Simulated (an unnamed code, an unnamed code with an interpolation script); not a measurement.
# From a coarse GW mesh to bands everywhere: TiO2 (Rutile)

Wanted: quasiparticle gap and band widths of TiO2 (Rutile) over the whole zone.

Program: the unnamed code. Level of theory: LDA, Wannier functions and G0W0, plane waves, PAW. Results are calculated unless marked as measured.

**What was measured.**

- Gap 3.09 ± 0.06 eV: optical gap from Tauc plot assuming indirect allowed transition; UV/vis diffuse reflectance, Kubelka-Munk and Tauc analysis; film (30 nm ALD shell on quartz particles, grown at 200 C, annealed in air at 500 C; rutile-rich with some anatase) on SiO2 (quartz particles) (“Defect-Mediated Crystallization of the Particulate TiO2 Photocatalyst Grown by Atomic Layer Deposition”, 2024, pmc:11726664).

- Gap 3.03 eV: experimental band gap, quoted; bulk crystal (quoted in “Polaron-induced phonon localization and stiffening in rutile TiO2”, 2016, arxiv:1612.05679).

- Gap 3.28 eV: optical bandgap after anatase to rutile transformation; spectroscopic ellipsometry; film (polycrystalline sol-gel film on Si(100), annealed at high temperature below 800 °C) (“Photocatalytic Performance of Sol-Gel Prepared TiO2 Thin Films Annealed at Various Temperatures”, 2023, pmc:10419699).

- Gap 3.05 eV: band gap; bulk crystal (literature experimental value) (quoted in “Hydrogen related defects in titanium dioxide at the interface to palladium”, 2021, arxiv:2112.05953).

This is a report of a sequence of runs, with most program output left out.

### Step 1. Starting point

The structure is tetragonal, space group P4_2/mnm (No. 136). The conventional cell has a = 4.592 Å, b = 4.592 Å, c = 2.957 Å, α = 90.00°, β = 90.00°, γ = 90.00°. Nearest to Ti lie 6 O at 1.95 to 1.98 Å. Nearest to O lie 3 Ti at 1.95 to 1.98 Å. Farther neighbours and most contacts between anions are not listed.

The cell and positions come from the Crystallography Open Database and are kept as given unless a step says otherwise.

### Step 2. LDA bands

The cheap functional maps the bands first; the places of the edges decide which points the dearer methods must see.

This step: DFT, LDA, plane waves, PAW; PAW set soft_1.

The input, input.yaml:

```yaml
crystal:
  lattice:
    - [4.5922, 0.0, 0.0]
    - [0.0, 4.5922, 0.0]
    - [0.0, 0.0, 2.9574]
  atoms:
    - { symbol: Ti, position: [0.0, 0.0, 0.0] }
    - { symbol: Ti, position: [0.5, 0.5, 0.5] }
    - { symbol: O, position: [0.30496, 0.30496, 0.0] }
    - { symbol: O, position: [0.19504, 0.80496, 0.5] }
    - { symbol: O, position: [0.69504, 0.69504, 0.0] }
    - { symbol: O, position: [0.80496, 0.19504, 0.5] }
kpoints:
  mp_grid: { grid: [4, 4, 6] }
  band_path:
    path:
      - [[0.0, 0.0, 0.0], [0.0, 0.5, 0.0], [0.5, 0.5, 0.0], [0.0, 0.0, 0.0], [0.0, 0.0, 0.5], [0.0, 0.5, 0.5], [0.5, 0.5, 0.5], [0.0, 0.0, 0.5]]
      - [[0.0, 0.5, 0.0], [0.0, 0.5, 0.5]]
      - [[0.5, 0.5, 0.0], [0.5, 0.5, 0.5]]
    npoints: 10
hamiltonian:
  xc: lda
  pseudopotentials: { kind: paw, paw: { folder: soft_1 }, xc_functional: pbe }
scf:
  occupations: { method: fermi_dirac, width: 0.02 }
  n_extra_bands: 33
output:
  eigenvalues: true
  fatbands: true
  write_density: true
  write_potential: true
  elf: true
  volumetric_format: npy
```

On the command line:

```bash
$ dft run input.yaml --threads 3 --pin off --max-ram 92160MiB --backend cuda --events-out ev --progress --plain --runs-dir out --devices 1 --max-vram 13GiB
```

Wall time 26 s (1 × NVIDIA H100 80GB HBM3 (shared by 6 runs) with 3 threads of AMD EPYC 7R13 (Zen 3), shared host); peak memory 0.93 GiB; 34 s of CPU time.

Numbers from this step:

- filled bands: 24
- gap: 1.816 eV
- valence top at: Γ
- conduction bottom at: Γ
- least direct gap: 1.816 eV

The gap is direct, at Γ.

Electrostatic potential energy in the ab plane at fractional z = 0.000, with atoms of Ti and O within 0.2 Å of it. With pseudopotentials it is smooth inside the atoms' cores, unlike the true potential.

Values in eV, 14 rows by 14 columns, each cell a mean:
```
-35 -32 -19   3  11  14  15  15  15  13   9  -4 -25 -34
-28 -22  -7   7  12  14  15  15  13   8   5   2 -13 -25
 -7  -2   6  10  13  14  14  13  -1 -18 -20  -6   2  -4
  9  10  12  13  14  14  13   9 -18 -32 -33 -20   5   9
 13  13  14  14  13  13  12   8 -18 -32 -32 -18   8  13
 15  15  15  14  13  12  11   9  -2 -18 -18  -1  13  15
 15  15  15  13  11  10  10   9   9   8   9  13  15  15
 15  15  13   1  -7  -3   8  10  11  12  13  14  15  15
 14  13   4 -23 -31 -26  -3  10  12  13  14  14  14  14
 11  10  -3 -29 -35 -31  -7  11  13  13  14  13  12  11
  2   5   1 -22 -29 -23   1  13  14  14  13  10   7   3
-22 -14  -1   1  -3   4  13  15  15  14  12   6  -7 -19
-33 -29 -14   5  10  13  15  15  15  13  10  -2 -22 -32
-35 -33 -22   2  11  14  15  15  15  13   9  -7 -28 -35
```
Columns run along a (4.6 Å; values clipped at the 3rd and 97th percentile), rows up along b (4.6 Å). Atoms in or near the plane, at fractional coordinates: Ti at (0.00, 0.00), O at (0.30, 0.30), O at (0.70, 0.70).

Valence density in the ab plane at fractional z = 0.000, with atoms of Ti and O within 0.2 Å of it. It is the smooth field of the valence electrons, not physical close to the nuclei.

Ten even steps from '0' (0 e/Å³) to '9' (11 e/Å³), each cell a mean:
```
84100000000026
31000000000012
00000000122100
00000000256200
00000000255200
00000000122100
00000000000000
00001100000000
00034310000000
00146410000000
00024300000000
11001000000001
63100000000014
96100000000038
```
Columns run along a (4.6 Å), rows up along b (4.6 Å). Atoms in or near the plane, at fractional coordinates: Ti at (0.00, 0.00), O at (0.30, 0.30), O at (0.70, 0.70).

### Step 3. Wannier functions (O:2p Ti:3d) on 8×8×12

Localised functions give a small Hamiltonian that interpolates between mesh points at no cost.

This step: maximally localised Wannier functions, LDA, plane waves, PAW; PAW set soft_1.

input.yaml, the sections that differ from step 2:

```yaml
kpoints:
  mp_grid: { grid: [4, 4, 6] }
scf:
  occupations: { method: fixed }
  n_extra_bands: 33
output:
  wannier:
    kmesh: [8, 8, 12]
    projections: [{ species: O, l: p, shell: 2 }, { species: Ti, l: d, shell: 3 }]
    minimise: true
    write_hr: true
    seedname: w
    conv_tol: 1.0e-06
    max_iter: 20000
    stability_check: false
    disentanglement:
      window: [2.71, 17.3]
      frozen_window: [2.71, 13.51]
      conv_tol: 1.0e-08
# crystal, hamiltonian: as in step 2
```

The job ended after 33 s (1 × NVIDIA H100 80GB HBM3 (shared by 6 runs) with 3 threads; peak memory 1.2 GiB).

This step gave:

* gauge-invariant spread: 15.81 Å²
* diagonal spread: 4.81e-4 Å²
* off-diagonal spread: 0.2748 Å²
* total spread: 16.09 Å²
* least projectability: 0.5634
* localisation steps: 52
* disentanglement steps: 27
* r.m.s. interpolation error: 5.08e-5 eV
* r.m.s. error near the gap: 4.36e-5 eV

Near the gap the model misses directly solved bands by 0.0 meV r.m.s. and by 0 meV at most in the window tested. This tests the starting bands, not the corrections carried with them.

Wannier functions, by row:

```
function  x (Å)  y (Å)  z (Å)  spread (Å²)  nearest atom  distance (Å)
       1  1.401  1.401      0        0.734            O3         0.001
       2  1.391  1.403      0        0.712            O3          0.01
       3  1.403  1.391      0        0.712            O3          0.01
       4  0.895  3.697  1.479        0.734            O4         0.001
       5  0.905  3.699  1.479        0.712            O4          0.01
       6  0.893  3.687  1.479        0.712            O4          0.01
       7  3.191  3.191      0        0.734            O5         0.001
       8  3.201  3.189      0        0.712            O5          0.01
       9  3.189  3.201      0        0.712            O5          0.01
      10  3.697  0.895  1.479        0.734            O6         0.001
      11  3.687  0.893  1.479        0.712            O6          0.01
      12  3.699  0.905  1.479        0.712            O6          0.01
      13      0      0      0        0.747           Ti1             0
      14      0      0      0        0.762           Ti1             0
      15      0      0      0        0.762           Ti1             0
      16      0      0      0        0.733           Ti1             0
      17      0      0      0        0.723           Ti1             0
      18  2.296  2.296  1.479        0.747           Ti2             0
      19  2.296  2.296  1.479        0.762           Ti2             0
      20  2.296  2.296  1.479        0.762           Ti2             0
      21  2.296  2.296  1.479        0.733           Ti2             0
      22  2.296  2.296  1.479        0.723           Ti2             0
```

Frozen up to 4.82 eV; above it the model need not follow the bands. The electronic bands at the labelled points (eV, zero at the valence-band top):

```
    point  band 21  band 22  band 23  band 24  band 25  band 26  band 27  band 28
        Γ    -0.69    -0.44    -0.44     0.00     1.82     2.11     2.36     2.45
  halfway    -1.44    -1.06    -0.82    -0.23     2.12     2.43     2.68     2.76
        X    -1.65    -1.65    -0.75    -0.75     2.49     2.49     2.98     2.98
  halfway    -1.48    -1.48    -1.10    -1.10     2.23     2.23     2.73     2.73
        M    -1.30    -1.30    -1.06    -1.06     1.86     1.86     2.48     2.48
  halfway    -1.76    -1.13    -1.13    -0.40     1.89     2.46     2.53     2.99
        Γ    -0.69    -0.44    -0.44     0.00     1.82     2.11     2.36     2.45
  halfway    -1.79    -1.49    -1.49    -0.48     2.17     2.51     2.80     3.11
        Z    -2.43    -2.43    -1.44    -1.44     2.94     2.94     3.12     3.12
  halfway    -1.81    -1.81    -1.64    -1.64     2.41     2.41     3.14     3.14
        R    -2.08    -2.08    -1.04    -1.04     1.84     1.84     3.15     3.15
  halfway    -1.55    -1.55    -0.88    -0.88     2.11     2.11     3.16     3.16
        A    -1.30    -1.30    -0.67    -0.67     2.55     2.55     3.17     3.17
  halfway    -1.88    -1.58    -1.40    -1.21     2.05     2.74     3.13     3.15
        Z    -2.43    -2.43    -1.44    -1.44     2.94     2.94     3.12     3.12
jump to X    -1.65    -1.65    -0.75    -0.75     2.49     2.49     2.98     2.98
  halfway    -1.99    -1.99    -0.86    -0.86     2.51     2.51     3.16     3.16
        R    -2.08    -2.08    -1.04    -1.04     1.84     1.84     3.15     3.15
jump to M    -1.30    -1.30    -1.06    -1.06     1.86     1.86     2.48     2.48
  halfway    -1.82    -1.82    -1.36    -1.36     2.65     2.65     2.84     2.84
        A    -1.30    -1.30    -0.67    -0.67     2.55     2.55     3.17     3.17
```

The same for Kohn-Sham, solved directly:

```
point  band 21  band 22  band 23  band 24  band 25  band 26  band 27  band 28
    Γ    -0.69    -0.44    -0.44     0.00     1.82     2.11     2.36     2.45
    X    -1.65    -1.65    -0.75    -0.75     2.49     2.49     2.98     2.98
    M    -1.30    -1.30    -1.06    -1.06     1.86     1.86     2.48     2.48
    Γ    -0.69    -0.44    -0.44     0.00     1.82     2.11     2.36     2.45
    Z    -2.43    -2.43    -1.44    -1.44     2.94     2.94     3.12     3.12
    R    -2.08    -2.08    -1.04    -1.04     1.84     1.84     3.15     3.15
    A    -1.30    -1.30    -0.67    -0.67     2.55     2.55     3.17     3.17
    Z    -2.43    -2.43    -1.44    -1.44     2.94     2.94     3.12     3.12
    X    -1.65    -1.65    -0.75    -0.75     2.49     2.49     2.98     2.98
    R    -2.08    -2.08    -1.04    -1.04     1.84     1.84     3.15     3.15
    M    -1.30    -1.30    -1.06    -1.06     1.86     1.86     2.48     2.48
    A    -1.30    -1.30    -0.67    -0.67     2.55     2.55     3.17     3.17
```

### Step 4. G0W0 at every point of the mesh: 4×4×6 mesh, 286 empty bands, screening to 160 eV, PAW set soft_1 files

Now the one-shot GW correction: screening in the RPA, then the self-energy of the levels asked for.

This step: G0W0 on LDA, plane waves, PAW; PAW set soft_1.

input.yaml, the sections that differ from step 3:

```yaml
scf:
  occupations: { method: fixed }
gw:
  n_empty_bands: 286
  ecut_chi: 160.0
  qp_bands: [v12, c7]
  screening: { model: contour_deformation }
# crystal, kpoints, hamiltonian: as in step 3
# output: removed
```

Elapsed: 2.1 min, on 1 × NVIDIA H100 80GB HBM3 (shared by 6 runs) with 3 threads; peak memory 1.4 GiB; 3.7 min of CPU time.

Numbers from this step:

| Property | Result |
| --- | --- |
| bands summed | 310 |
| RPA ε∞ on this mesh (eigenvalues) | 7.433, 7.433, 8.952 |
| plane waves in the screening matrix | 283 |
| q-points in the mesh | 96 |
| G0W0 gap on the mesh | 3.304 eV |
| k of the valence top | 0, 0, 0 |
| k of the conduction bottom | 0, -0.5, -0.5 |
| starting gap on the mesh | 1.816 eV |
| Z at the valence top | 0.7025 |
| Z at the conduction bottom | 0.7170 |
| least direct G0W0 gap on the computed points | 3.364 eV |

The gap on the mesh goes from 1.82 eV to 3.30 eV, a correction of +1.49 eV, though a band edge has moved to another state.

### Step 5. Interpolating the corrections

A script adds the corrections, carried to the Wannier functions and back, to the LDA levels, along the path and on a 13×13×18 mesh.

```
G0W0 gap over the zone     : 3.304 eV
valence top at             : Γ
conduction bottom at       : R
starting gap over the zone : 1.816 eV
least direct G0W0 gap      : 3.364 eV
G0W0 gap on the mesh       : 3.304 eV
valence width, start       : 5.840 eV
valence width, G0W0        : 5.825 eV
gap by a rigid shift       : 3.304 eV
```

Levels solved directly plus the interpolated quasiparticle correction. Limits: finite bands, cutoff and mesh. Quasiparticle bands along the path, in eV, zero at the valence-band top of each set:

```
    point  band 21  band 22  band 23  band 24  band 25  band 26  band 27  band 28
        Γ    -0.77    -0.46    -0.46     0.00     3.36     3.56     3.84     4.00
  halfway    -1.46    -1.10    -0.83    -0.26     3.61     3.85     4.20     4.20
        X    -1.71    -1.71    -0.80    -0.80     3.94     3.94     4.45     4.45
  halfway    -1.57    -1.57    -1.13    -1.13     3.69     3.69     4.23     4.23
        M    -1.43    -1.43    -1.13    -1.13     3.39     3.39     4.03     4.03
  halfway    -1.85    -1.22    -1.13    -0.43     3.42     3.96     4.01     4.45
        Γ    -0.77    -0.46    -0.46     0.00     3.36     3.56     3.84     4.00
  halfway    -1.90    -1.46    -1.46    -0.51     3.64     4.06     4.29     4.51
        Z    -2.44    -2.44    -1.54    -1.54     4.32     4.32     4.69     4.69
  halfway    -1.86    -1.86    -1.69    -1.69     3.81     3.81     4.71     4.71
        R    -2.07    -2.07    -1.12    -1.12     3.30     3.30     4.72     4.72
  halfway    -1.56    -1.56    -0.95    -0.95     3.55     3.55     4.73     4.73
        A    -1.29    -1.29    -0.73    -0.73     3.94     3.94     4.57     4.57
  halfway    -1.89    -1.60    -1.45    -1.26     3.47     4.12     4.66     4.68
        Z    -2.44    -2.44    -1.54    -1.54     4.32     4.32     4.69     4.69
jump to X    -1.71    -1.71    -0.80    -0.80     3.94     3.94     4.45     4.45
  halfway    -1.99    -1.99    -0.90    -0.90     3.96     3.96     4.60     4.60
        R    -2.07    -2.07    -1.12    -1.12     3.30     3.30     4.72     4.72
jump to M    -1.43    -1.43    -1.13    -1.13     3.39     3.39     4.03     4.03
  halfway    -1.78    -1.78    -1.42    -1.42     4.17     4.17     4.28     4.28
        A    -1.29    -1.29    -0.73    -0.73     3.94     3.94     4.57     4.57
```

The same for LDA:

(Unchanged from step 3.)

Minima of the lowest conduction band, from levels solved directly at the displaced points, plus the interpolated correction; masses are left empty at degenerate points, on flat bands and where the interpolated correction rules the curvature; G0W0 masses are rough. Conduction valleys, by row:

```
point  k (reciprocal lattice)  valleys in the zone  G0W0 level above the valence top (eV)  LDA level above the valence top (eV)  G0W0 principal masses (m_e)  LDA principal masses (m_e)
    R     0.000 -0.500 -0.500                    2                                  3.304                                  1.84                            -                           -
    Γ       0.000 0.000 0.000                    1                                  3.364                                 1.816            0.612 1.498 1.498           0.539 1.116 1.116
    -       0.400 0.400 0.000                    4                                  3.386                                 1.869                            -                           -
```

(Part 1 of 2 ends here.)

[Paths, hosts, dates, memory and timing lines, banners, echoed tables and standing remarks are left out of the program output.]

[Logs are printed without paths, hosts, clocks, repeated set-up lines and the standing remarks that a program may print on its own settings, such as how far it seeks lower states.]

[Runs of the session that timed out or met a known fault of the program may be left out.]

[Hosts, paths, dates, database ids (printed as entryN), source tags and the programs' standing remarks are cut or masked in the printed files.]
